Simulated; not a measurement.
# Angle-resolved view of monolayer TbCl

How far below the vacuum do the levels of monolayer TbCl lie, and where along the normal do they sit? Spin–orbit coupling is left out of the bands unless a step names it.

Method: DFT, LDA+U, plane-wave PAW, default files, scalar-relativistic.

In doubt: a part-filled 4f shell, where there is one, can sit in one of many states, so energies may not be the lowest and differences between runs may mislead; derivatives with an open 4f shell can jump between states, which bears on forces and vibrations.

**1. The starting structure**

Symmetry: R-3m, No. 166, trigonal system. The conventional cell has a = 3.770 Å, b = 3.770 Å, c = 28.870 Å, α = 90.00°, β = 90.00°, γ = 120.00°. Nearest to Tb lie 3 Cl at 2.79 Å. Nearest to Cl lie 3 Tb at 2.79 Å. Farther neighbours and most contacts between anions are not listed.

Coordinates:

```cif
data_structure
_symmetry_space_group_name_H-M 'R-3m:H'
_symmetry_Int_Tables_number 166
_cell_length_a 3.7700
_cell_length_b 3.7700
_cell_length_c 28.8702
_cell_angle_alpha 90.000
_cell_angle_beta 90.000
_cell_angle_gamma 120.000
_cell_volume 355.36
loop_
_atom_site_label
_atom_site_type_symbol
_atom_site_symmetry_multiplicity
_atom_site_Wyckoff_symbol
_atom_site_fract_x
_atom_site_fract_y
_atom_site_fract_z
_atom_site_occupancy
Tb1 Tb 6 c 0.66667 0.33333 0.11797 1
Cl1 Cl 6 c 0.33333 0.66667 0.27563 1
```

**2. The crystal that the slab is cut from**

The crystal itself, as given and without relaxation, is the reference for what the surface changes.

Contents of input.yaml:

```yaml
crystal:
  lattice:
    - [1.8850099934, 1.0883110271, 9.6233948946]
    - [-1.8850099934, 1.0883110271, 9.6233948946]
    - [0.0, -2.1766220542, 9.6233948946]
  atoms:
    - { symbol: Tb, position: [0.784635, 0.784635, 0.784635], spin: 6.0 }
    - { symbol: Tb, position: [0.215365, 0.215365, 0.215365], spin: 6.0 }
    - { symbol: Cl, position: [0.608965, 0.608965, 0.608965] }
    - { symbol: Cl, position: [0.391035, 0.391035, 0.391035] }
magnetization:
  spin_polarized: true
kpoints:
  mp_grid: { grid: [12, 12, 12] }
scf:
  occupations: { method: fermi_dirac, width: 0.05 }
  n_extra_bands: 12
hamiltonian:
  xc: lda
  pseudopotentials: { kind: paw }
  hubbard: [{ species: Tb, l: f, u_eff: 6 }]
output:
  forces: true
  stress: true
  efg: { contact_densities: true }
  dos:
    projected: true
    de: 0.05
    e_range: [-30, 12]
    nscf_kmesh: { grid: [18, 18, 18] }
```

Command:

```console
$ dft run input.yaml --threads 4 --pin off --max-ram 12288MiB --backend cpu --events-out ev --progress --plain --runs-dir out
```

Numbers of over 12 decimals in the logs are rounded to 6 here.

Log:

```text
Warning: the band count 38 (scf.n_extra_bands) hosts the net moment |M| = 12.0000 μB (N_el = 52) but caps the reachable moment at 2·n_bands − N_el = 24.0000 μB, below the 39 bands that the automatic rule leaves for it — a moment growing past the seed, or the majority channel's smearing tail, pins there with fewer empty majority states than that count leaves; raise or omit scf.n_extra_bands unless the cap is intended
basis.fft_grid_basis auto: the FFT boxes are laid along the combinations [[1, 0, -1], [0, 1, -1], [0, 0, 1]] of the cell's own vectors, 3.770, 3.770 and 9.866 Å long. The dense box has 27×27×72 points. Along the cell's own vectors, as sized, it would have 72×72×72, 7.11 times as many. Of the 12 symmetry operations that the crystal satisfies within crystal.symmetry.tolerance (time reversal apart; of a slab, those that [...]
Tb: projections on atomic orbitals take those of the free atom [Kr 4d10] 4f9 5s2 5p6 5d0 6s2, of charge +0.00 (hamiltonian.pseudopotentials.projection_atoms); the dataset's partial waves leave at most 4.5e-4 of an orbital's norm unspanned inside its sphere
Cl: projections on atomic orbitals take those of the free atom [Ne] 3s2 3p5, of charge +0.00 (hamiltonian.pseudopotentials.projection_atoms); the dataset's partial waves leave at most 2.1e-7 of an orbital's norm unspanned inside its sphere
scf.n_extra_bands = 12 over 26 filled bands (N_el = 52.0): the run solves 38 bands
Tb: output.efg is read without spin–orbit coupling, which moves field gradients at and beside such atoms by some per cent and up to a factor of two; PAW files take it under magnetization.noncollinear and magnetization.spin_orbit
Engine: dft, aarch64-unknown-linux-gnu
Pseudopotentials: kind: paw
Pseudopotential: Tb, paw, valence charge 19, recommended cutoff 420 eV (normal), Tb.paw
Pseudopotential: Cl, paw, valence charge 7, recommended cutoff 420 eV (normal), Cl.paw
Functional definition: SPW92
  exchange = slater_x
  correlation = pw_c
Crystal: 4 atoms, lattice volume = 118.453 Å³
Basis set: ecut = 420 eV, 2331 PW (Γ), FFT grids on a1−a3, a2−a3, a3
Bands: 40, of which v1, the nominal top of the filled ones, is band 26 counted from 1 (25 counted from 0)
Symmetry: 12 space group operations
Space group: R-3m (ITA 166), of the structure as read, at distance tolerance 4.9e-5 Å
Magnetic group: BNS 166.97 (UNI 1327), of the structure as read, at distance tolerance 4.9e-5 Å
k-points: 189 of 1728
Non-local potential: Tb, projectors of the file, l = 0: 3, l = 1: 2, l = 2: 2, l = 3: 3
Non-local potential: Cl, projectors of the file, l = 0: 2, l = 1: 2, l = 2: 2
PAW form: soft (Blöchl's): semilocal exchange-correlation on the pseudo side does not see the compensation charge
PAW frozen core: Tb, regenerated for the run's functional, and the local potential with it (the file was generated under x = pbe(κ = 0.804, μ = 0.219515), c = pbe(β = 0.066725))
PAW frozen core: Cl, regenerated for the run's functional, and the local potential with it (the file was generated under x = pbe(κ = 0.804, μ = 0.219515), c = pbe(β = 0.066725))
PAW one-centre angular grid: Tb, 590 points (default); XC on 64 Gauss nodes
PAW one-centre angular grid: Cl, 110 points (default); XC on 64 Gauss nodes
Initial density: superposition of atomic densities (chi_scale 0.1, normalization cell)
Initial wavefunctions: pseudopotential atomic-orbital guess
Functional: x = slater, c = lda
SCF iter   1: F=—  HF=-21558.921919 eV  |F-HF|=—  |Δ(HF+E_count)|=         —  Δρ=6.09e-2 (↑1.76e-2 ↓6.09e-2)  dr2=4.27e0  dr2_m=1.24e0  M=13.203 μB ∫|m|=13.209 μB  β_m=0.30  ethr=3.10e-3  ⟨swp⟩=6.0  Hψ=60323  notcnv=0  defer=162
preconditioner: auto → Kerker (q_TF=auto, 2.378 Å⁻¹)  [metal: Δε(μ)=0.016 eV  Ē_g=11.440 eV  σ=0.050 eV  W_gap=0.08  n_scr=30 (ndim 8)  ℏωp=23.6 eV  f_vac=0.086  D(μ)=2.33/eV (n_scr^D=4)]
spin=Collinear: Kerker preconditioning applied to the charge; magnetization (m = ρ↑ − ρ↓) channel mixes plain (no charge-response kernel on spin).
SCF iter   2: F=—  HF=-21559.420273 eV  |F-HF|=—  |Δ(HF+E_count)|=   4.98e-1  Δρ=4.47e-2 (↑1.60e-2 ↓4.47e-2)  dr2=2.25e0  dr2_m=8.26e-1  M=13.385 μB ∫|m|=13.403 μB  β_m=0.65  ethr=3.10e-3  ⟨swp⟩=2.4  Hψ=26565  notcnv=0
SCF iter   3: F=—  HF=-21560.262058 eV  |F-HF|=—  |Δ(HF+E_count)|=   8.42e-1  Δρ=8.49e-3 (↑8.49e-3 ↓4.33e-3)  dr2=4.36e-1  dr2_m=7.32e-3  M=13.659 μB ∫|m|=13.710 μB  β_m=0.57  ethr=3.10e-3  ⟨swp⟩=2.5  Hψ=29806  notcnv=0  defer=1
SCF iter   4: F=—  HF=-21560.092982 eV  |F-HF|=—  |Δ(HF+E_count)|=   1.69e-1  Δρ=3.14e-3 (↑2.32e-3 ↓3.14e-3)  dr2=2.21e-1  dr2_m=2.09e-3  M=13.686 μB ∫|m|=13.740 μB  β_m=0.79  ethr=8.38e-4  ⟨swp⟩=3.1  Hψ=32945  notcnv=0  defer=5
SCF iter   5: F=—  HF=-21560.065379 eV  |F-HF|=—  |Δ(HF+E_count)|=   2.76e-2  Δρ=2.88e-3 (↑1.80e-3 ↓2.88e-3)  dr2=7.58e-2  dr2_m=4.20e-3  M=13.667 μB ∫|m|=13.718 μB  β_m=0.89  ethr=4.25e-4  ⟨swp⟩=3.4  Hψ=25368  notcnv=0
SCF iter   6: F=—  HF=-21560.060565 eV  |F-HF|=—  |Δ(HF+E_count)|=   4.81e-3  Δρ=1.57e-3 (↑7.08e-4 ↓1.57e-3)  dr2=1.45e-2  dr2_m=8.31e-4  M=13.683 μB ∫|m|=13.735 μB  β_m=0.95  ethr=1.46e-4  ⟨swp⟩=4.0  Hψ=30871  notcnv=0  defer=2
SCF iter   7: F=—  HF=-21560.060835 eV  |F-HF|=—  |Δ(HF+E_count)|=   2.70e-4  Δρ=3.22e-4 (↑2.53e-4 ↓3.22e-4)  dr2=2.42e-3  dr2_m=1.47e-5  M=13.663 μB ∫|m|=13.712 μB  β_m=0.97  ethr=2.79e-5  ⟨swp⟩=3.2  Hψ=30024  notcnv=0
SCF iter   8: F=—  HF=-21560.061235 eV  |F-HF|=—  |Δ(HF+E_count)|=   4.00e-4  Δρ=2.23e-4 (↑1.15e-4 ↓2.23e-4)  dr2=2.30e-4  dr2_m=7.13e-6  M=13.654 μB ∫|m|=13.700 μB  β_m=0.99  ethr=4.64e-6  ⟨swp⟩=2.1  Hψ=21313  notcnv=0
SCF iter   9: F=—  HF=-21560.061256 eV  |F-HF|=—  |Δ(HF+E_count)|=   2.06e-5  Δρ=9.42e-5 (↑4.61e-5 ↓9.42e-5)  dr2=2.00e-5  dr2_m=1.75e-6  M=13.652 μB ∫|m|=13.698 μB  β_m=0.98  ethr=4.42e-7  ⟨swp⟩=2.0  Hψ=27287  notcnv=0
Bands: 38, of which v1, the nominal top of the filled ones, is band 26 counted from 1 (25 counted from 0)
Initial density: handed on by an earlier stage of this run
SCF iter   1: F=—  HF=-21560.073706 eV  |F-HF|=—  |Δ(HF+E_count)|=         —  Δρ=1.70e-2 (↑2.73e-4 ↓1.70e-2)  dr2=5.35e-2  dr2_m=7.97e-2  M=13.628 μB ∫|m|=13.674 μB  ethr=1.92e-6  ⟨swp⟩=8.8  Hψ=84468  notcnv=0  defer=692
iteration 1: the SCF starts in the orbital order of the open f shells that the search before it chose, by its bands or by converging an SCF in each of two, with that order's moments; no other order was found more than 0.2 meV higher (one found slightly lower counts as degenerate)
preconditioner: auto → Kerker (q_TF=auto, 2.378 Å⁻¹)  [metal: Δε(μ)=0.002 eV  Ē_g=12.178 eV  σ=0.050 eV  W_gap=0.01  n_scr=30 (ndim 8)  ℏωp=23.6 eV  f_vac=0.109  D(μ)=1.62/eV (n_scr^D=4)]
spin=Collinear: Kerker preconditioning applied to the charge; magnetization (m = ρ↑ − ρ↓) channel mixes plain (no charge-response kernel on spin).
SCF iter   2: F=—  HF=-21560.083968 eV  |F-HF|=—  |Δ(HF+E_count)|=   1.03e-2  Δρ=7.14e-4 (↑7.14e-4 ↓3.49e-4)  dr2=1.35e-3  dr2_m=7.75e-5  M=13.621 μB ∫|m|=13.671 μB  β_m=0.30  ethr=1.92e-6  ⟨swp⟩=5.0  Hψ=49145  notcnv=0
SCF iter   3: F=—  HF=-21560.083813 eV  |F-HF|=—  |Δ(HF+E_count)|=   1.55e-4  Δρ=5.05e-4 (↑5.05e-4 ↓2.32e-4)  dr2=7.75e-4  dr2_m=3.97e-5  M=13.621 μB ∫|m|=13.671 μB  β_m=0.56  ethr=1.92e-6  ⟨swp⟩=1.0  Hψ=14380  notcnv=0
SCF iter   4: F=—  HF=-21560.083692 eV  |F-HF|=—  |Δ(HF+E_count)|=   1.21e-4  Δρ=1.14e-4 (↑1.14e-4 ↓6.06e-5)  dr2=1.98e-4  dr2_m=1.69e-6  M=13.620 μB ∫|m|=13.671 μB  β_m=0.53  ethr=1.49e-6  ⟨swp⟩=2.0  Hψ=16800  notcnv=0
SCF iter   5: F=—  HF=-21560.083667 eV  |F-HF|=—  |Δ(HF+E_count)|=   2.48e-5  Δρ=4.76e-5 (↑4.76e-5 ↓4.47e-5)  dr2=9.34e-5  dr2_m=1.03e-7  M=13.620 μB ∫|m|=13.671 μB  β_m=0.76  ethr=3.82e-7  ⟨swp⟩=1.5  Hψ=18681  notcnv=0
SCF iter   6: F=—  HF=-21560.083647 eV  |F-HF|=—  |Δ(HF+E_count)|=   2.03e-5  Δρ=2.75e-5 (↑2.75e-5 ↓2.17e-5)  dr2=1.55e-5  dr2_m=1.05e-7  M=13.620 μB ∫|m|=13.671 μB  β_m=0.88  ethr=1.80e-7  ⟨swp⟩=2.3  Hψ=16431  notcnv=0
SCF iter   7: F=—  HF=-21560.083645 eV  |F-HF|=—  |Δ(HF+E_count)|=   2.26e-6  Δρ=1.07e-5 (↑9.53e-6 ↓1.07e-5)  dr2=1.26e-6  dr2_m=1.03e-8  M=13.620 μB ∫|m|=13.671 μB  β_m=0.94  ethr=2.98e-8  ⟨swp⟩=2.1  Hψ=17965  notcnv=0
SCF iter   8: F=—  HF=-21560.083645 eV  |F-HF|=—  |Δ(HF+E_count)|=   2.49e-7  Δρ=3.80e-6 (↑3.25e-6 ↓3.80e-6)  dr2=1.60e-7  dr2_m=1.11e-9  M=13.620 μB ∫|m|=13.671 μB  β_m=0.97  ethr=2.42e-9  ⟨swp⟩=2.1  Hψ=23024  notcnv=0
SCF iter   9: F=-21560.083645 eV  HF=-21560.083645 eV  |F-HF|=2.36e-9  |Δ(HF+E_count)|=   5.81e-8  Δρ=1.67e-6 (↑1.35e-6 ↓1.67e-6)  dr2=2.65e-8  dr2_m=3.95e-10  M=13.620 μB ∫|m|=13.671 μB  ethr=1.92e-10  ⟨swp⟩=6.9  Hψ=61840  notcnv=0
SCF 1 converged in 9 iterations: F = -21560.083645 eV  dr2 = 2.65e-8
  greatest PAW one-centre occupation: 0.996 electrons in one spin orbital (limit 2), on the Tb atom at site 1 (counted from 0), in its partial waves of l = 0
NSCF: frozen V_eff on 580 k-points
SCF converged after 18 iterations (9 of them in the search for the orbital order of the open f shells)
Magnetization: 13.6200 μB (32.8100 up, 19.1900 down)
Absolute magnetization: 13.6712 μB (∫|ρ↑−ρ↓|, with the PAW one-centre terms)
Spin contamination: 0.0144 ħ² per cell (⟨S²⟩ above its minimum at these occupations)
Per-site moments (μB) at R_I (Å): [(6.239082, 1.149460), (6.239082, 1.149460), (-0.00423788, 1.149460), (-0.00423788, 1.149460)]
Free energy (F): -21560.083645 eV
Harris-Foulkes:  -21560.083645 eV  (|F-HF|=2.36e-9)
Internal energy: -21560.064310 eV  (E = F + TS)
E sigma→0 (E₀):  -21560.073978 eV
Entropy (-TS):   -0.019335 eV (-4.834 meV/atom)
Fermi energy:    8.384630 eV
--- Per-component energies (eV) ---
  E_band       = -290.236829
  E_kinetic    = 1034.172792
  E_local      = -8185.073927  (includes V_loc(G=0)·N_el)
  E_nonlocal   = 1379.869187
  E_hartree    = 3369.401889
  E_xc         = -590.067811
  E_vxc        = -655.680866  (∫ρ·V_xc dr)
  E_hubbard    = 0.329341  (on-site DFT+U / exact-exchange correction)
  E_vhub       = -47.281650  (the Hubbard potential's part of the band-sum identity)
  E_paw        = -14252.424662  (= ΣΔE_a)
  E_vpaw       = -555.046452  (= ΣTr[D̂ρ^β])
  E_aug_tail   = 0.000192  (compensation charges beyond the density's cutoff)
  E_ewald      = -4319.506836
  E_core_change = 3.235525  (= ΣΔE_core)
  E_smearing   = -0.019335  (= −TS)
  E_closure    = 0.000000  (closes the sum)
  Σ components = -21560.083645   (vs F -21560.083645, Δ=0.00e0)
--- Forces (eV/Å), atoms counted from 1 ---
  atom   1  Tb     0.00000000    -0.00000000    -0.12256502
  atom   2  Tb    -0.00000000     0.00000000     0.12256502
  atom   3  Cl    -0.00000000     0.00000000    -0.40213030
  atom   4  Cl     0.00000000    -0.00000000     0.40213030
  max |Σ_I F_I| component: 1.67e-16 eV/Å
--- Stress (GPa, compression-positive) ---
       -3.981319       0.000000       0.000000
        0.000000      -3.981319       0.000000
        0.000000       0.000000      -3.876657
  P = ⅓ Tr σ = -3.9464 GPa (-39.464 kbar)
--- PAW observables at the nuclei: V_zz in 10²¹ V/m², potentials from the cell's mean, atoms counted from 1 ---
  atom   1  Tb V_zz =    -5.325075   η = 0.0000   by run symmetry: allowed
            electrostatic potential = -12057.623812 V   contact ρ = 4303277.543596 e/Å³   contact ρ_s (e/Å³): all electrons +5.083968, valence +47.802033
  atom   2  Tb V_zz =    -5.325075   η = 0.0000   by run symmetry: allowed
            electrostatic potential = -12057.623812 V   contact ρ = 4303277.543596 e/Å³   contact ρ_s (e/Å³): all electrons +5.083968, valence +47.802033
  atom   3  Cl V_zz =    -0.167661   η = 0.0000   by run symmetry: allowed
            electrostatic potential = -1777.077286 V   contact ρ = 23906.073608 e/Å³   contact ρ_s (e/Å³): all electrons -0.117547, valence -0.123761
  atom   4  Cl V_zz =    -0.167661   η = 0.0000   by run symmetry: allowed
            electrostatic potential = -1777.077286 V   contact ρ = 23906.073608 e/Å³   contact ρ_s (e/Å³): all electrons -0.117547, valence -0.123761
--- Band table (eV; the first three rows and the last of 378) ---
  k-point 0 ↑: bands = [... 22 lower, 0.1849, 0.1953, 2.2567, 3.0578, 3.9796, 3.9796, 4.0719, 4.0719, ... 8 higher]
  k-point 1 ↑: bands = [... 22 lower, 0.1871, 0.1975, 2.3354, 3.1047, 3.8450, 3.8763, 3.9588, 4.0570, ... 8 higher]
  k-point 2 ↑: bands = [... 22 lower, 0.1938, 0.2039, 2.5439, 3.2050, 3.4419, 3.5488, 3.9042, 4.0097, ... 8 higher]
  k-point 188 ↓: bands = [... 22 lower, 9.6708, 9.6712, 9.7007, 9.7007, 9.9443, 9.9443, 9.9548, 9.9548, ... 8 higher]
Occupation matrices written to <dir>
```

Wall time 3 min (4 threads of Arm Neoverse V1, shared host); peak memory 3.4 GiB; 12 min of CPU time.

This step gave:

```
free energy                                    : -21560.0836 eV
energy at zero smearing                        : -21560.0740 eV
smearing term TS                               : 0.01933 eV
Fermi energy                                   : 8.385 eV
magnetization                                  : 13.62 μB
absolute magnetization                         : 13.67 μB
site moments                                   : 6.239, 6.239, -0.004238, -0.004238 μB
symmetry operations                            : 12
pressure                                       : -3.946 GPa
zero of energy                                 : Fermi level
share of occupied states in no projected shell : 0.0046 of the occupied states in the window
DOS at the Fermi level                         : 2.234 states/eV/cell
```

The spectra weight each projected shell by its atomic cross section (Dirac–Hartree–Slater) and angular factor, for unpolarised light with the analyser at 90° from the beam. Broadening, on top of any smearing of the DOS itself: a Gaussian of 0.2 eV and a Lorentzian of 0.2 eV plus 0.05 times the binding energy (full widths), Fermi edge at 20 K. Curves are cut 10 eV under the photon energy, above any shell that the free atom's threshold puts out of reach, or at the lower edge of the window: 11.2 eV at 21.2 eV, 25.7 eV at 100 eV, 25.7 eV at 1486.7 eV, 25.7 eV at 2150 eV and 25.7 eV at 8047.8 eV. Dipole terms alone, which is rough above 3 keV; no background, satellites or final-state effects.

Share of each shell in the spectrum's area (%), by photon energy:

```csv
shell,21.2 eV,100 eV,1486.7 eV,2150 eV,8047.8 eV
Tb 5p,0.0,4.3,28.2,41.6,80.0
Tb 5d,20.4,0.6,3.0,3.6,2.4
Tb 4f,6.3,77.5,57.2,42.2,5.9
Cl 3s,0.0,4.4,6.3,7.8,9.3
Cl 3p,73.2,13.2,4.9,4.3,1.4
```

This run is spin-polarised, with a net moment of 13.62 μB a cell. At the Fermi level the DOS is 2.23 states/eV a cell, and on the broadened curves Tb 5d holds 74 % of the total there.

(Part 1 of 4 ends here.)

[Logs are printed without paths, hosts, clocks, repeated set-up lines and the standing remarks that a program may print on its own settings, such as how far it seeks lower states.]

[Hosts, paths, dates, database ids (printed as entryN), source tags and the programs' standing remarks are cut or masked in the printed files.]

[Maps of the electrostatic potential energy from the program leave out the sawtooth potential of an applied field or a dipole correction, so their vacuum need not be flat; work functions include it.]
